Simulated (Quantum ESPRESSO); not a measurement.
# Angle-resolved view of the (110) face of bcc W (10-atom slab), part 4 of 5

Wanted: the bands by layer, the work function or ionisation potential, and valence spectra of the (110) face of bcc W (10-atom slab). Spin–orbit coupling is left out of the bands unless a step names it.

From the literature, measured:
- Work function, clean W(110), literature thermionic value: 5.25 eV (thermionic emission (literature); single crystal used for calibration; Literature thermionic value used here to calibrate the spectrometer). Quoted in “Viable thermionic emission from graphene-covered metals”, 2012, arxiv:1204.5260.
- Band energy, binding energy below Fermi level of the Dirac-like surface resonance crossing at surface Gamma (kx = 0, ky = 0): 1.25 eV (spin-resolved time-of-flight momentum microscopy (ARPES); clean W(110) single-crystal surface; Surface resonance overlapping bulk bands, not a true gap state; crossing energy read from momentum-microscopy band sections.). “Spin texture of time-reversal symmetry invariant surface states on W(110)”, 2016, pmc:4942615.
- Relaxation, clean W(110), change of first interlayer spacing d12: -3.1 % (earlier experiment quoted in table; clean W(110) surface; quoted from earlier experiment; caption says percentage is of the bulk lattice constant, not explicitly of the interlayer spacing). Quoted in “Strain relaxation in small adsorbate islands: O on W(110)”, 2008, arxiv:0804.3953.

Quantum ESPRESSO 7.5; DFT, PBEsol, plane waves, ultrasoft GBRV pseudopotentials, scalar-relativistic.

So far, work function, upper face (eV): step 4 (planar potential and vacuum level) 4.91.

## 6. Bands by layer

The bands are solved at chosen points on the fixed potential, and their plane-wave coefficients give each state's share by layer.

File bands.in:

```
&control
  calculation = 'bands'
  prefix = 'pes'
  outdir = './tmp'
  pseudo_dir = './pp'
  verbosity = 'high'
/
&system
  ibrav = 0
  nat = 10
  ntyp = 1
  ecutwfc = 40.0
  ecutrho = 200.0
  occupations = 'smearing'
  nbnd = 80
  smearing = 'fd'
  degauss = 0.00367
/
&electrons
  conv_thr = 6e-08
  mixing_beta = 0.3
  electron_maxstep = 120
  mixing_mode = 'local-TF'
  diago_full_acc = .true.
/
ATOMIC_SPECIES
W 183.8400 w_pbesol_v1.2.uspp.F.UPF
CELL_PARAMETERS angstrom
 3.164999890 0.000000000 0.000000000
 1.582499940 2.237993580 0.000000000
 0.000000000 0.000000000 34.141936210
ATOMIC_POSITIONS crystal
W 0.000000000 0.000000000 0.793393370
W 0.500000000 0.000000000 0.730387630
W 0.000000000 0.000000000 0.664092760
W 0.500000000 0.000000000 0.598324520
W 0.000000000 0.000000000 0.532774840
W 0.500000000 0.000000000 0.467225160
W 0.000000000 0.000000000 0.401675480
W 0.500000000 0.000000000 0.335907240
W 0.000000000 0.000000000 0.269612370
W 0.500000000 0.000000000 0.206606630
K_POINTS crystal
38
 0.50000000 0.00000000 0.00000000 1
 0.45000000 0.00000000 0.00000000 1
 0.40000000 0.00000000 0.00000000 1
 0.35000000 0.00000000 0.00000000 1
 0.30000000 0.00000000 0.00000000 1
 0.25000000 0.00000000 0.00000000 1
 ! [... 30 more points ...]
 0.44444444 -0.44444444 0.00000000 1
 0.47222222 -0.47222222 0.00000000 1
```

On the command line:

```sh
$ OMP_NUM_THREADS=1 mpirun -n 4 pw.x -nk 4 -in bands.in > bands.out
```

The program printed:

```text
[banner, memory and clock lines left out]
Program PWSCF v.7.5 starts

          URL

     Atomic positions and unit cell read from directory:
     ./tmp/pes.save/

     Message from routine setup:
     using ibrav=0 with symmetry is DISCOURAGED, use correct ibrav instead

     G-vector sticks info

     bravais-lattice index     =            0
     lattice parameter (alat)  =       5.9810  a.u.
     unit-cell volume          =    1631.9892 (a.u.)^3
     number of atoms/cell      =           10
     number of atomic types    =            1
     number of electrons       =       140.00
     number of Kohn-Sham states=           80
     kinetic-energy cutoff     =      40.0000  Ry
     charge density cutoff     =     200.0000  Ry
     Exchange-correlation= SLA  PW   PSX  PSC
                           (   1   4  10   8   0   0   0)

     celldm(1)=   5.980983  celldm(2)=   0.000000  celldm(3)=   0.000000
     celldm(4)=   0.000000  celldm(5)=   0.000000  celldm(6)=   0.000000

     crystal axes: (cart. coord. in units of alat)
               a(1) = (   1.000000   0.000000   0.000000 )
               a(2) = (   0.500000   0.707107   0.000000 )
               a(3) = (   0.000000   0.000000  10.787342 )

     reciprocal axes: (cart. coord. in units 2 pi/alat)
               b(1) = (  1.000000 -0.707107  0.000000 )
               b(2) = (  0.000000  1.414213  0.000000 )
               b(3) = (  0.000000  0.000000  0.092701 )

     PseudoPot. # 1 for W  read from file:
     ./pp/w_pbesol_v1.2.uspp.F.UPF
     Pseudo is Ultrasoft + core correction, Zval = 14.0
     Generated by new atomic code, or converted to UPF format
     Using radial grid of  923 points,  8 beta functions with:
                l(1) =   0
                l(2) =   0
                l(3) =   0
                l(4) =   1
                l(5) =   1
                l(6) =   2
                l(7) =   2
                l(8) =   3
     Q(r) pseudized with  6 coefficients,  rinner =    1.350   1.350   1.350
                                                       1.350   1.350   1.350
                                                       1.350

     atomic species   valence    mass     pseudopotential
     W                14.00   183.84000     W ( 1.00)

      8 Sym. Ops., with inversion, found ( 4 have fractional translation)

                                    s                        frac. trans.

      isym =  1     identity

 cryst.   s( 1) = (     1          0          0      )
                  (     0          1          0      )
                  (     0          0          1      )

 cart.    s( 1) = (  1.0000000  0.0000000  0.0000000 )
                  (  0.0000000  1.0000000  0.0000000 )
                  (  0.0000000  0.0000000  1.0000000 )

      isym =  2     180 deg rotation - cart. axis [0,0,1]

 cryst.   s( 2) = (    -1          0          0      )
                  (     0         -1          0      )
                  (     0          0          1      )

 cart.    s( 2) = ( -1.0000000 -0.0000000  0.0000000 )
                  (  0.0000000 -1.0000000  0.0000000 )
                  (  0.0000000  0.0000000  1.0000000 )

      isym =  3     180 deg rotation - cart. axis [0,1,0]

 cryst.   s( 3) = (    -1          0          0      )    f =(  0.5000000 )
                  (    -1          1          0      )       (  0.0000000 )
                  (     0          0         -1      )       (  0.0000000 )

 cart.    s( 3) = ( -1.0000000 -0.0000000  0.0000000 )    f =(  0.5000000 )
                  (  0.0000000  1.0000000  0.0000000 )       (  0.0000000 )
                  (  0.0000000  0.0000000 -1.0000000 )       (  0.0000000 )

      isym =  4     180 deg rotation - cart. axis [1,0,0]

 cryst.   s( 4) = (     1          0          0      )    f =( -0.5000000 )
                  (     1         -1          0      )       (  0.0000000 )
                  (     0          0         -1      )       (  0.0000000 )

 cart.    s( 4) = (  1.0000000  0.0000000  0.0000000 )    f =( -0.5000000 )
                  (  0.0000000 -1.0000000  0.0000000 )       (  0.0000000 )
                  (  0.0000000  0.0000000 -1.0000000 )       (  0.0000000 )

      isym =  5     inversion

 cryst.   s( 5) = (    -1          0          0      )    f =(  0.5000000 )
                  (     0         -1          0      )       (  0.0000000 )
                  (     0          0         -1      )       (  0.0000000 )

 cart.    s( 5) = ( -1.0000000 -0.0000000  0.0000000 )    f =(  0.5000000 )
                  (  0.0000000 -1.0000000  0.0000000 )       (  0.0000000 )
                  (  0.0000000  0.0000000 -1.0000000 )       (  0.0000000 )

      isym =  6     inv. 180 deg rotation - cart. axis [0,0,1]

 cryst.   s( 6) = (     1          0          0      )    f =( -0.5000000 )
                  (     0          1          0      )       (  0.0000000 )
                  (     0          0         -1      )       (  0.0000000 )

 cart.    s( 6) = (  1.0000000  0.0000000  0.0000000 )    f =( -0.5000000 )
                  (  0.0000000  1.0000000  0.0000000 )       (  0.0000000 )
                  (  0.0000000  0.0000000 -1.0000000 )       (  0.0000000 )

      isym =  7     inv. 180 deg rotation - cart. axis [0,1,0]

 cryst.   s( 7) = (     1          0          0      )
                  (     1         -1          0      )
                  (     0          0          1      )

 cart.    s( 7) = (  1.0000000  0.0000000  0.0000000 )
                  (  0.0000000 -1.0000000  0.0000000 )
                  (  0.0000000  0.0000000  1.0000000 )

      isym =  8     inv. 180 deg rotation - cart. axis [1,0,0]

 cryst.   s( 8) = (    -1          0          0      )
                  (    -1          1          0      )
                  (     0          0          1      )

 cart.    s( 8) = ( -1.0000000 -0.0000000  0.0000000 )
                  (  0.0000000  1.0000000  0.0000000 )
                  (  0.0000000  0.0000000  1.0000000 )

   Cartesian axes

     site n.     atom                  positions (alat units)
         1        W      tau(   1) = (   0.0000000   0.0000000   8.5586056  )
         2        W      tau(   2) = (   0.5000000   0.0000000   7.8789411  )
         3        W      tau(   3) = (   0.0000000   0.0000000   7.1637957  )
         4        W      tau(   4) = (   0.5000000   0.0000000   6.4543312  )
         5        W      tau(   5) = (   0.0000000   0.0000000   5.7472244  )
         6        W      tau(   6) = (   0.5000000   0.0000000   5.0401176  )
         7        W      tau(   7) = (   0.0000000   0.0000000   4.3330108  )
         8        W      tau(   8) = (   0.5000000   0.0000000   3.6235463  )
[...]
k(   10) = (   0.0500000  -0.0353553   0.0000000), wk =   0.0526316
        k(   11) = (   0.0000000   0.0000000   0.0000000), wk =   0.0526316
        k(   12) = (   0.0000000   0.0707107   0.0000000), wk =   0.0526316
        k(   13) = (   0.0000000   0.1414213   0.0000000), wk =   0.0526316
        k(   14) = (   0.0000000   0.2121320   0.0000000), wk =   0.0526316
        k(   15) = (   0.0000000   0.2828426   0.0000000), wk =   0.0526316
        k(   16) = (   0.0000000   0.3535533   0.0000000), wk =   0.0526316
[...]
cryst. coord.
[...]
k(   31) = (   0.2777778  -0.2777778   0.0000000), wk =   0.0526316
        k(   32) = (   0.3055556  -0.3055556   0.0000000), wk =   0.0526316
        k(   33) = (   0.3333333  -0.3333333   0.0000000), wk =   0.0526316
        k(   34) = (   0.3611111  -0.3611111   0.0000000), wk =   0.0526316
        k(   35) = (   0.3888889  -0.3888889   0.0000000), wk =   0.0526316
        k(   36) = (   0.4166667  -0.4166667   0.0000000), wk =   0.0526316
        k(   37) = (   0.4444444  -0.4444444   0.0000000), wk =   0.0526316
        k(   38) = (   0.4722222  -0.4722222   0.0000000), wk =   0.0526316

     Dense  grid:    77941 G-vectors     FFT dimensions: (  30,  24, 300)

     Smooth grid:    55707 G-vectors     FFT dimensions: (  30,  24, 270)

     Dynamical RAM for                 wfc:       8.51 MB

     Dynamical RAM for     wfc (w. buffer):       8.51 MB

     Dynamical RAM for           str. fact:       1.19 MB

     Dynamical RAM for           local pot:       0.00 MB

     Dynamical RAM for          nlocal pot:      27.66 MB

     Dynamical RAM for                qrad:       2.73 MB

     Dynamical RAM for          rho,v,vnew:       8.51 MB

     Dynamical RAM for           G-vectors:       4.88 MB

     Dynamical RAM for          h,s,v(r/c):       1.17 MB

     Dynamical RAM for          <psi|beta>:       0.32 MB

     Dynamical RAM for                 psi:      17.02 MB

     Dynamical RAM for                hpsi:      17.02 MB

     Dynamical RAM for                spsi:      17.02 MB

     Dynamical RAM for      wfcinit/wfcrot:      17.17 MB

     Dynamical RAM for           addusdens:     116.25 MB

     The potential is recalculated from file :
     ./tmp/pes.save/charge-density

     negative rho (up, down):  6.377E-01 0.000E+00
     Starting wfcs are  130 randomized atomic wfcs

     Band Structure Calculation
     Davidson diagonalization with overlap

     Computing kpt #:     1  of    10 on this pool

     Computing kpt #:     2  of    10 on this pool

     Computing kpt #:     3  of    10 on this pool

     Computing kpt #:     4  of    10 on this pool

     Computing kpt #:     5  of    10 on this pool

     Computing kpt #:     6  of    10 on this pool

     Computing kpt #:     7  of    10 on this pool

     Computing kpt #:     8  of    10 on this pool

     Computing kpt #:     9  of    10 on this pool

     Computing kpt #:    10  of    10 on this pool

     ethr =  4.29E-11,  avg # of iterations = 67.7

     End of band structure calculation

          k = 0.5000-0.3536 0.0000 (  6964 PWs)   bands (ev):

   -60.9480 -60.9480 -60.9443 -60.9443 -60.9328 -60.9328 -60.9326 -60.9326
   -60.7865 -60.7865 -25.9078 -25.9078 -25.8685 -25.8685 -25.8053 -25.8053
   -25.7286 -25.7286 -25.5547 -25.5547 -25.1600 -25.1600 -25.1149 -25.1149
   -25.0675 -25.0675 -25.0503 -25.0503 -25.0024 -25.0024 -24.7529 -24.7529
   -24.7225 -24.7225 -24.6832 -24.6832 -24.6498 -24.6498 -24.4822 -24.4822
     6.9021   6.9021   7.1322   7.1322   7.4880   7.4880   7.9315   7.9315
     8.4318   8.4318   9.5575   9.5575   9.6443   9.6443   9.7679   9.7679
     9.9669   9.9669  10.1498  10.1498  11.1270  11.1270  11.6787  11.6787
    12.4416  12.4416  13.2577  13.2577  14.0924  14.0924  14.9300  14.9300
    14.9977  14.9977  15.0939  15.0939  15.1888  15.1888  15.3271  15.3271

          k = 0.4500-0.3182 0.0000 (  7010 PWs)   bands (ev):

   -60.9549 -60.9544 -60.9453 -60.9445 -60.9372 -60.9327 -60.9326 -60.9278
   -60.7878 -60.7877 -25.8947 -25.8846 -25.8640 -25.8360 -25.8061 -25.7670
   -25.7293 -25.6888 -25.5413 -25.5383 -25.2448 -25.1757 -25.1181 -25.0842
   -25.0611 -25.0544 -25.0426 -25.0386 -24.9780 -24.9780 -24.7683 -24.7443
   -24.7327 -24.7038 -24.6990 -24.6743 -24.6533 -24.6474 -24.4822 -24.4821
     6.9029   6.9217   7.1032   7.1683   7.4142   7.5388   7.7781   8.0205
[...]
k = 0.4000-0.2828 0.0000 (  7000 PWs)   bands (ev):

[...]
k = 0.3500-0.2475 0.0000 (  7014 PWs)   bands (ev):

[...]
k = 0.3000-0.2121 0.0000 (  7000 PWs)   bands (ev):

[...]
k = 0.2500-0.1768 0.0000 (  6977 PWs)   bands (ev):

[...]
k = 0.2000-0.1414 0.0000 (  6970 PWs)   bands (ev):

[...]
k = 0.1500-0.1061 0.0000 (  6948 PWs)   bands (ev):

[...]
k = 0.1000-0.0707 0.0000 (  6933 PWs)   bands (ev):

[...]
k = 0.0500-0.0354 0.0000 (  6931 PWs)   bands (ev):

[...]
k = 0.0000 0.0000 0.0000 (  6947 PWs)   bands (ev):

[...]
k = 0.0000 0.0707 0.0000 (  6935 PWs)   bands (ev):

[...]
k = 0.0000 0.1414 0.0000 (  6915 PWs)   bands (ev):

[...]
k = 0.0000 0.2121 0.0000 (  6921 PWs)   bands (ev):

[...]
k = 0.0000 0.2828 0.0000 (  6897 PWs)   bands (ev):

[...]
k = 0.0000 0.3536 0.0000 (  6899 PWs)   bands (ev):

[...]
k = 0.0000 0.4243 0.0000 (  6908 PWs)   bands (ev):

[...]
k = 0.0000 0.4950 0.0000 (  6936 PWs)   bands (ev):

[...]
k = 0.0000 0.5657 0.0000 (  6958 PWs)   bands (ev):

[...]
k = 0.0000 0.6364 0.0000 (  6972 PWs)   bands (ev):

[...]
k = 0.0000 0.7071 0.0000 (  6966 PWs)   bands (ev):

[...]
k = 0.0278-0.0589 0.0000 (  6922 PWs)   bands (ev):

[...]
k = 0.0556-0.1179 0.0000 (  6939 PWs)   bands (ev):

[...]
k = 0.0833-0.1768 0.0000 (  6937 PWs)   bands (ev):

[...]
k = 0.1111-0.2357 0.0000 (  6930 PWs)   bands (ev):

[...]
k = 0.1389-0.2946 0.0000 (  6942 PWs)   bands (ev):

[...]
k = 0.1667-0.3536 0.0000 (  6928 PWs)   bands (ev):

[...]
k = 0.2778-0.5893 0.0000 (  6985 PWs)   bands (ev):

[...]
k = 0.3056-0.6482 0.0000 (  6971 PWs)   bands (ev):

[...]
k = 0.3333-0.7071 0.0000 (  6966 PWs)   bands (ev):

[...]
k = 0.3611-0.7660 0.0000 (  6973 PWs)   bands (ev):

[...]
k = 0.3889-0.8250 0.0000 (  6969 PWs)   bands (ev):

[...]
k = 0.4167-0.8839 0.0000 (  6974 PWs)   bands (ev):

[...]
k = 0.4444-0.9428 0.0000 (  6972 PWs)   bands (ev):

[...]
k = 0.4722-1.0017 0.0000 (  6975 PWs)   bands (ev):

[...]
-25.7210 -25.7189 -25.5470 -25.5460 -25.1742 -25.1460 -25.1216 -25.1117
   -25.0780 -25.0710 -25.0632 -25.0581 -25.0065 -25.0063 -24.7839 -24.7706
   -24.7444 -24.7425 -24.7025 -24.6998 -24.6680 -24.6663 -24.5054 -24.5053
     6.9917   6.9986   7.2117   7.2372   7.5543   7.6060   7.9821   8.0730
     8.5237   8.5534   9.5461   9.5523   9.6334   9.6572   9.7998   9.8963
     9.9927  10.0853  10.1604  10.2171  11.0301  11.1716  11.5478  11.5997
    12.2112  12.3461  12.9595  13.1143  13.7878  13.8825  14.4457  14.5047
    14.6019  14.7660  14.9853  15.2292  15.3778  15.4123  15.4703  15.4709

     XML data file, pseudopotentials, collected wavefunctions

                                        0.00s GPU  (     687 calls)
```

Run time: 2.6 min. Hardware: 4 MPI ranks of Arm Neoverse V2, shared host; 10 min of CPU time.

A(k,E), total over k along the path and E. Zero: Fermi level.

Ten even steps from '_' (0.1 eV⁻¹) to '@' (12.6 eV⁻¹), each cell a mean:
```
----++**====--______==--==----**++====--____::::::::....::--
....::====::--::__::====--....--==--::--::::----::::::..--::
..____::....::--..++==--::..__..::..::::--++====::::::::--..
::..__..::::----++**====--..____::::------++==----..::--::::
....____----::--++==::..::::..__..--::::==::____::--::::....
::::..__------++==**::....::::__..==------______--..::::::::
..::::..::++##%%##--..::::..--..::--**##==::..::::....::::..
::::--==**%%%%@@@@::::....::--====##%%%%@@**++++....::----::
::--**%%##**++**##==::::::::--####**++++%%@@++==------++--::
..--++%%**--::======::::....--####++::::--**##======++--::..
--==**++--::::--::----::::--++++==--::::====****==========--
####**++==----::..::----==####**==------::::==****++++##**##
++--......::..____--::..--==::......::..__..----==++++++==++
......____________::::::........____________----==##%%--::..
::::--::________..++++==--::::--..________::--==%%@@##==::::
::::::--..______----**++--::::::::________--::++**::..++--::
--::..::::____..::..--**==--::..::..____::..::--______::==--
====::..::::..--....::==++==--....--..::--..::..________--==
--==--....--==::......::::--==....::==--......__________..--
____::......::......________..::....::........______________
____................__________..............________________
______::..____....____________....______....________________
```
Columns: k along the path (Å⁻¹) from 0 to 6.16 (not evenly spaced); rows upwards: E (eV) from -7.7 to 1.71.

(Part 4 of 5 ends here.)

[Logs are printed without paths, hosts, clocks, repeated set-up lines and the standing remarks that a program may print on its own settings, such as how far it seeks lower states.]

[Hosts, paths, dates, database ids (printed as entryN), source tags and the programs' standing remarks are cut or masked in the printed files.]

[Maps of the electrostatic potential energy from the unnamed code leave out the sawtooth potential of an applied field or a dipole correction, so their vacuum need not be flat; work functions include it.]
